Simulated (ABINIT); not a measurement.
AlGaN2 (P3m1), treated twice.

```
Al Ga N
1.0
     3.14528    0.00000    0.00000
    -1.57264    2.72389    0.00000
     0.00000    0.00000    5.09689
Al Ga N
1 1 2
Direct
  0.00000 0.00000 0.99926
  0.66667 0.33333 0.49717
  0.66667 0.33333 0.11180
  0.00000 0.00000 0.62816
```

The cell and positions are those that the Materials Project relaxed with its own functionals (PBE, PBE+U or r2SCAN), kept fixed.

The first (ABINIT, G0W0 on LDA, norm-conserving files, 3×3×2 mesh, 41 bands, screening to 106.1 eV, Godby-Needs plasmon pole) moved the gap on the mesh from 2.92 eV to 3.80 eV.

**Question.** What gap does the second give (ABINIT, evGW on LDA, norm-conserving files, 3×3×2 mesh, 41 bands, screening to 106.1 eV, Godby-Needs plasmon pole, carried to self-consistency)?

4.22 eV, that is +0.43 eV from the first. Updating W too weakens the screening and widens the gap further.

The 3×3×2 mesh is coarse for this cell, which bears on the long-range parts of exchange and screening.

The norm-conserving file of at least one element keeps a d shell over frozen s and p shells of the same row. Exchange with those shells is missing from the self-energy, an error of 0.3 to 0.9 eV in cases checked, whose sign depends on which edge lies on those atoms.

Wall times in the study that this comes from, which may hold more runs than are used here (ABINIT, LDA, AlGaN2, 4 atoms, cutoff 36 Ha), all on 4 MPI ranks of Arm Neoverse V2, shared host:

| run | k-mesh | bands | screening cutoff | frequencies | runs | wall time |
| --- | --- | --- | --- | --- | --- | --- |
| SCF | 6×6×4 | – | – | – | 1 | 15 s |
| states at fixed density | 3×3×2 | 45 | – | – | 1 | 7.3 s |
| screening | 3×3×2 | 41 | 3.9 Ha | plasmon pole | 1 | 4.3 s |
| G0W0 self-energy | 3×3×2 | 41 | 3.9 Ha | plasmon pole | 1 | 2.8 s |
| screening, one cycle | 3×3×2 | 41 | 3.9 Ha | plasmon pole | 6 | 3.3 to 3.5 s each |
| evGW self-energy, one cycle | 3×3×2 | 41 | 3.9 Ha | plasmon pole | 3 | 7.9 to 8 s each |

Each time is that of one step. Some steps read the files of earlier runs, which need not all be listed here.

[Paths, hosts, dates, memory and timing lines, banners, echoed tables and standing remarks are left out of the program output.]

[Logs are printed without paths, hosts, clocks, repeated set-up lines and the standing remarks that a program may print on its own settings, such as how far it seeks lower states.]

[Runs of the session that timed out or met a known fault of the program may be left out.]

[Hosts, paths, dates, database ids (printed as entryN), source tags and the programs' standing remarks are cut or masked in the printed files.]

[G0W0 gaps are taken among the corrected bands and points alone; a level outside them can change the order at an edge.]

[Where the unnamed code stands beside ABINIT at settings called matched, ABINIT's density can come from a denser mesh and the files from another edition; pairs whose starting gaps differed by over 0.03 eV were left out, so agreement reads better than it is.]
